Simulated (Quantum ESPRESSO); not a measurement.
# Monolayer T-MgI2: surface electronic structure, part 3 of 6

How far below the vacuum do the levels of monolayer T-MgI2 lie, and where along the normal do they sit?

Quantum ESPRESSO 7.5; DFT, PBEsol, plane waves, ultrasoft GBRV pseudopotentials, scalar-relativistic (the session's first sound run).

So far: Set-up; Projected DOS and spectra; Relaxing the atoms.

## Step 4: Self-consistent run

The self-consistent run comes first.

File scf.in:

```
&control
  calculation = 'scf'
  prefix = 'pes'
  outdir = './tmp'
  pseudo_dir = './pp'
  tprnfor = .true.
/
&system
  ibrav = 0
  nat = 3
  ntyp = 2
  ecutwfc = 40.0
  ecutrho = 200.0
  occupations = 'smearing'
  nbnd = 20
  smearing = 'fd'
  degauss = 0.00147
/
&electrons
  conv_thr = 1.8e-08
  mixing_beta = 0.3
  electron_maxstep = 120
  mixing_mode = 'local-TF'
/
ATOMIC_SPECIES
I 126.9045 i_pbesol_v1.uspp.F.UPF
Mg 24.3050 mg_pbesol_v1.4.uspp.F.UPF
CELL_PARAMETERS angstrom
 4.139999900 0.000000000 0.000000000
 -2.069999950 3.585343410 0.000000000
 0.000000000 0.000000000 18.439998380
ATOMIC_POSITIONS crystal
I 0.333333330 0.666666670 0.589731250
Mg 0.000000000 0.000000000 0.500000000
I 0.666666670 0.333333330 0.410268750
K_POINTS automatic
6 6 1 0 0 0
```

Run with:

```
OMP_NUM_THREADS=1 mpirun -n 4 pw.x -nk 4 -in scf.in > scf.out
```

The log of the run:

```text
[banner, memory and clock lines left out]
Program PWSCF v.7.5 starts

          URL

     Message from routine setup:
     using ibrav=0 with symmetry is DISCOURAGED, use correct ibrav instead

     G-vector sticks info

     bravais-lattice index     =            0
     lattice parameter (alat)  =       7.8235  a.u.
     unit-cell volume          =    1847.0922 (a.u.)^3
     number of atoms/cell      =            3
     number of atomic types    =            2
     number of electrons       =        24.00
     number of Kohn-Sham states=           20
     kinetic-energy cutoff     =      40.0000  Ry
     charge density cutoff     =     200.0000  Ry
     scf convergence threshold =      1.8E-08
     mixing beta               =       0.3000
     number of iterations used =            8  local-TF  mixing
     Exchange-correlation= SLA  PW   PSX  PSC
                           (   1   4  10   8   0   0   0)

     celldm(1)=   7.823466  celldm(2)=   0.000000  celldm(3)=   0.000000
     celldm(4)=   0.000000  celldm(5)=   0.000000  celldm(6)=   0.000000

     crystal axes: (cart. coord. in units of alat)
               a(1) = (   1.000000   0.000000   0.000000 )
               a(2) = (  -0.500000   0.866025   0.000000 )
               a(3) = (   0.000000   0.000000   4.454106 )

     reciprocal axes: (cart. coord. in units 2 pi/alat)
               b(1) = (  1.000000  0.577351 -0.000000 )
               b(2) = (  0.000000  1.154701  0.000000 )
               b(3) = (  0.000000 -0.000000  0.224512 )

     PseudoPot. # 1 for I  read from file:
     ./pp/i_pbesol_v1.uspp.F.UPF
     Pseudo is Ultrasoft + core correction, Zval =  7.0
     Generated by new atomic code, or converted to UPF format
     Using radial grid of  893 points,  6 beta functions with:
                l(1) =   0
                l(2) =   0
                l(3) =   1
                l(4) =   1
                l(5) =   2
                l(6) =   2
     Q(r) pseudized with  8 coefficients,  rinner =    1.500   1.500   1.500
                                                       1.500   1.500

     PseudoPot. # 2 for Mg read from file:
     ./pp/mg_pbesol_v1.4.uspp.F.UPF
     Pseudo is Ultrasoft, Zval = 10.0
     Generated by new atomic code, or converted to UPF format
     Using radial grid of  821 points,  7 beta functions with:
                l(1) =   0
                l(2) =   0
                l(3) =   0
                l(4) =   1
                l(5) =   1
                l(6) =   2
                l(7) =   2
     Q(r) pseudized with  8 coefficients,  rinner =    1.200   1.200   1.200
                                                       1.200   1.200

     atomic species   valence    mass     pseudopotential
     I                 7.00   126.90450     I ( 1.00)
     Mg               10.00    24.30500     Mg( 1.00)

     12 Sym. Ops., with inversion, found

   Cartesian axes

     site n.     atom                  positions (alat units)
         1        I      tau(   1) = (  -0.0000000   0.5773500   2.6267255  )
         2        Mg     tau(   2) = (   0.0000000   0.0000000   2.2270530  )
         3        I      tau(   3) = (   0.5000000   0.2886750   1.8273805  )

     number of k points=     7  Fermi-Dirac smearing, width (Ry)=  0.0015
                       cart. coord. in units 2pi/alat
        k(    1) = (   0.0000000   0.0000000   0.0000000), wk =   0.0555556
        k(    2) = (   0.0000000   0.1924502   0.0000000), wk =   0.3333333
        k(    3) = (   0.0000000   0.3849004   0.0000000), wk =   0.3333333
        k(    4) = (   0.0000000  -0.5773505   0.0000000), wk =   0.1666667
        k(    5) = (   0.1666667   0.2886753   0.0000000), wk =   0.3333333
        k(    6) = (   0.1666667   0.4811254   0.0000000), wk =   0.6666667
        k(    7) = (   0.3333333   0.5773505   0.0000000), wk =   0.1111111

     Dense  grid:    88387 G-vectors     FFT dimensions: (  36,  36, 160)

     Smooth grid:    63213 G-vectors     FFT dimensions: (  32,  32, 144)

     Check: negative core charge=   -0.000002

     Initial potential from superposition of free atoms

     starting charge      23.6996, renormalised to      24.0000

     negative rho (up, down):  4.363E-04 0.000E+00
     Starting wfcs are   13 randomized atomic wfcs +    7 random wfcs

     per-process dynamical memory:    62.3 Mb

     Self-consistent Calculation

     iteration #  1     ecut=    40.00 Ry     beta= 0.30
     Davidson diagonalization with overlap
     ethr =  1.00E-02,  avg # of iterations =  8.1

     Threshold (ethr) on eigenvalues was too large:
     Diagonalizing with lowered threshold

     Davidson diagonalization with overlap
     ethr =  2.71E-04,  avg # of iterations =  3.4

     negative rho (up, down):  1.105E-04 0.000E+00

     total energy              =    -255.62953697 Ry
     estimated scf accuracy    <       0.06535572 Ry

     iteration #  2     ecut=    40.00 Ry     beta= 0.30
     Davidson diagonalization with overlap
     ethr =  2.72E-04,  avg # of iterations =  1.0

     negative rho (up, down):  3.802E-07 0.000E+00

     total energy              =    -255.60036833 Ry
     estimated scf accuracy    <       0.04579292 Ry

     iteration #  3     ecut=    40.00 Ry     beta= 0.30
     Davidson diagonalization with overlap
     ethr =  1.91E-04,  avg # of iterations =  2.0

     total energy              =    -255.60647403 Ry
     estimated scf accuracy    <       0.00324664 Ry

     iteration #  4     ecut=    40.00 Ry     beta= 0.30
     Davidson diagonalization with overlap
     ethr =  1.35E-05,  avg # of iterations =  5.1

     total energy              =    -255.60663796 Ry
     estimated scf accuracy    <       0.00039556 Ry

     iteration #  5     ecut=    40.00 Ry     beta= 0.30
     Davidson diagonalization with overlap
     ethr =  1.65E-06,  avg # of iterations =  3.4

     negative rho (up, down):  4.896E-08 0.000E+00

     total energy              =    -255.60668722 Ry
     estimated scf accuracy    <       0.00007563 Ry

     iteration #  6     ecut=    40.00 Ry     beta= 0.30
     Davidson diagonalization with overlap
     ethr =  3.15E-07,  avg # of iterations =  2.6

     negative rho (up, down):  7.795E-08 0.000E+00

     total energy              =    -255.60669996 Ry
     estimated scf accuracy    <       0.00000906 Ry

     iteration #  7     ecut=    40.00 Ry     beta= 0.30
     Davidson diagonalization with overlap
     ethr =  3.78E-08,  avg # of iterations =  2.6

     negative rho (up, down):  6.683E-06 0.000E+00

     total energy              =    -255.60670165 Ry
     estimated scf accuracy    <       0.00000246 Ry

     iteration #  8     ecut=    40.00 Ry     beta= 0.30
     Davidson diagonalization with overlap
     ethr =  1.03E-08,  avg # of iterations =  2.7

     negative rho (up, down):  5.200E-05 0.000E+00

     total energy              =    -255.60670151 Ry
     estimated scf accuracy    <       0.00000073 Ry

     iteration #  9     ecut=    40.00 Ry     beta= 0.30
     Davidson diagonalization with overlap
     ethr =  3.03E-09,  avg # of iterations =  1.7

     negative rho (up, down):  1.193E-04 0.000E+00

     total energy              =    -255.60670147 Ry
     estimated scf accuracy    <       0.00000040 Ry

     iteration # 10     ecut=    40.00 Ry     beta= 0.30
     Davidson diagonalization with overlap
     ethr =  1.66E-09,  avg # of iterations =  2.0

     negative rho (up, down):  1.146E-04 0.000E+00

     total energy              =    -255.60670151 Ry
     estimated scf accuracy    <       0.00000008 Ry

     iteration # 11     ecut=    40.00 Ry     beta= 0.30
     Davidson diagonalization with overlap
     ethr =  3.23E-10,  avg # of iterations =  3.4

     negative rho (up, down):  8.650E-05 0.000E+00

     total energy              =    -255.60670153 Ry
     estimated scf accuracy    <       0.00000005 Ry

     iteration # 12     ecut=    40.00 Ry     beta= 0.30
     Davidson diagonalization with overlap
     ethr =  2.00E-10,  avg # of iterations =  2.0

     negative rho (up, down):  8.051E-05 0.000E+00

     End of self-consistent calculation

          k = 0.0000 0.0000 0.0000 (  7841 PWs)   bands (ev):

   -77.6074 -44.5614 -44.5614 -44.5610 -14.8368 -14.2751  -5.9281  -3.5333
    -3.1707  -3.1707  -2.8741  -2.8741   1.2003   1.9460   2.9050   3.1458
     3.8364   3.8364   3.8837   5.2062

          k = 0.0000 0.1925 0.0000 (  7863 PWs)   bands (ev):

   -77.6074 -44.5616 -44.5614 -44.5610 -14.6972 -14.1922  -5.8191  -4.2493
    -3.6802  -3.4728  -3.3886  -2.9599   1.8759   2.5542   3.1737   3.2377
     3.6380   4.2263   4.3041   4.7304

          k = 0.0000 0.3849 0.0000 (  7880 PWs)   bands (ev):

   -77.6074 -44.5622 -44.5616 -44.5609 -14.3689 -14.0345  -6.0117  -5.4400
    -4.4094  -3.9079  -3.4390  -3.2083   1.2048   2.5675   3.1135   4.0549
     4.0746   4.6639   4.8049   5.1369

          k = 0.0000-0.5774 0.0000 (  7926 PWs)   bands (ev):

   -77.6074 -44.5624 -44.5616 -44.5608 -14.1467 -13.9888  -6.4623  -5.8291
    -4.2658  -4.0870  -3.5872  -3.3347   0.7637   2.5433   2.7366   3.7492
     4.6136   5.5157   5.5763   5.9271

          k = 0.1667 0.2887 0.0000 (  7884 PWs)   bands (ev):

   -77.6074 -44.5620 -44.5616 -44.5609 -14.4612 -14.0702  -5.8112  -5.0100
    -4.5844  -3.6964  -3.6060  -3.2822   1.9849   3.1236   3.2672   3.7859
     4.1172   4.3268   4.5097   4.6729

          k = 0.1667 0.4811 0.0000 (  7906 PWs)   bands (ev):

   -77.6074 -44.5623 -44.5618 -44.5608 -14.1623 -13.9763  -6.2129  -5.6052
    -4.7406  -4.3041  -3.7645  -3.4267   1.4787   3.1781   3.5418   3.8187
     4.3556   4.9857   5.6118   5.8418

          k = 0.3333 0.5774 0.0000 (  7932 PWs)   bands (ev):

   -77.6074 -44.5621 -44.5621 -44.5608 -14.0007 -14.0007  -6.0770  -5.3893
    -5.3893  -4.8495  -3.6424  -3.6424   1.6332   3.6080   3.6080   5.0975
     5.2793   5.5037   5.5037   5.7722

     the Fermi energy is    -1.7417 ev

!    total energy              =    -255.60670154 Ry
     estimated scf accuracy    <          1.6E-09 Ry
     smearing contrib. (-TS)   =       0.00000000 Ry
     internal energy E=F+TS    =    -255.60670154 Ry

     The total energy is F=E-TS. E is the sum of the following terms:
     one-electron contribution =    -544.23898125 Ry
     hartree contribution      =     270.65050856 Ry
     xc contribution           =    -112.44965874 Ry
     ewald contribution        =     130.43142990 Ry

     convergence has been achieved in  12 iterations

     negative rho (up, down):  8.051E-05 0.000E+00

     Forces acting on atoms (cartesian axes, Ry/au):

     atom    1 type  1   force =     0.00000000   -0.00000000    0.00191333
     atom    2 type  2   force =     0.00000000    0.00000000    0.00000000
     atom    3 type  1   force =     0.00000000   -0.00000000   -0.00191333

     Total force =     0.002706     Total SCF correction =     0.000014

     XML data file, charge density, pseudopotentials, collected wavefunctions

                                        0.00s GPU  (     104 calls)
```

Elapsed: 14 s, on 4 MPI ranks of Arm Neoverse V2, shared host.

This step gave:

| Property | Result |
| --- | --- |
| free energy | -3477.7063 eV |

## Step 5: Planar potential and vacuum level

pp.x writes the bare plus Hartree potential and average.x takes its planar mean, whose flat part in the vacuum is the vacuum level.

File pp.in:

```
&inputpp
  prefix = 'pes'
  outdir = './tmp'
  filplot = 'v.dat'
  plot_num = 11
/
```

File average.in:

```
1
v.dat
1.0
400
3
3.779
```

Run with:

```
OMP_NUM_THREADS=1 pp.x -in pp.in > pp.out
OMP_NUM_THREADS=1 average.x < average.in > average.out
```

The log of the run:

```text
[banner, memory and clock lines left out]
Program POST-PROC v.7.5 starts

          URL

     ./tmp/pes.save/

     IMPORTANT: XC functional enforced from input :
     Exchange-correlation= PBESOL
                           (   1   4  10   8   0   0   0)
     Any further DFT definition will be discarded
     Please, verify this is what you really want

     G-vector sticks info

     Check: negative core charge=   -0.000002

     negative rho (up, down):  8.051E-05 0.000E+00

     Calling punch_plot, plot_num =  11
     Writing data to file  v.dat
     Message from routine chdens:
     namelist plot not found or invalid, exiting
```

Elapsed: 2 s, on 1 MPI rank.

Numbers from this step:

```yaml
ionisation_potential_upper_face: 6.423 eV
upper_vacuum_level_less_the_lowest_empty_level_kohn_sham_affinity: 2.785 eV
ionisation_potential_lower_face: 6.423 eV
```

From the valence-band maximum. Table of planar mean, electrostatic potential by z:

```
z (Å)  planar mean, electrostatic potential (eV)
  0.0                                       6.42
  0.5                                       6.42
  1.0                                       6.42
  1.5                                       6.42
  2.0                                       6.42
  2.5                                       6.42
  3.0                                       6.42
  3.5                                       6.42
  4.0                                       6.42
  4.5                                       6.42
  5.0                                       6.40
  5.5                                       6.31
  6.0                                       5.92
  6.5                                       4.16
  7.0                                      -3.34
  7.5                                      -10.6
  8.0                                      -7.09
  8.5                                     -0.827
  9.0                                      -3.20
  9.5                                      -2.76
 10.0                                      -1.16
 10.5                                      -7.98
 11.0                                      -10.2
 11.5                                      -2.14
 12.0                                       4.53
 12.5                                       6.00
 13.0                                       6.33
 13.5                                       6.40
 14.0                                       6.42
 14.5                                       6.42
 15.0                                       6.42
 15.5                                       6.42
 16.0                                       6.42
 16.5                                       6.42
 17.0                                       6.42
 17.5                                       6.42
 18.0                                       6.42
```

(Part 3 of 6 ends here.)

[Logs are printed without paths, hosts, clocks, repeated set-up lines and the standing remarks that a program may print on its own settings, such as how far it seeks lower states.]

[Hosts, paths, dates, database ids (printed as entryN), source tags and the programs' standing remarks are cut or masked in the printed files.]

[Maps of the electrostatic potential energy from the unnamed code leave out the sawtooth potential of an applied field or a dipole correction, so their vacuum need not be flat; work functions include it.]
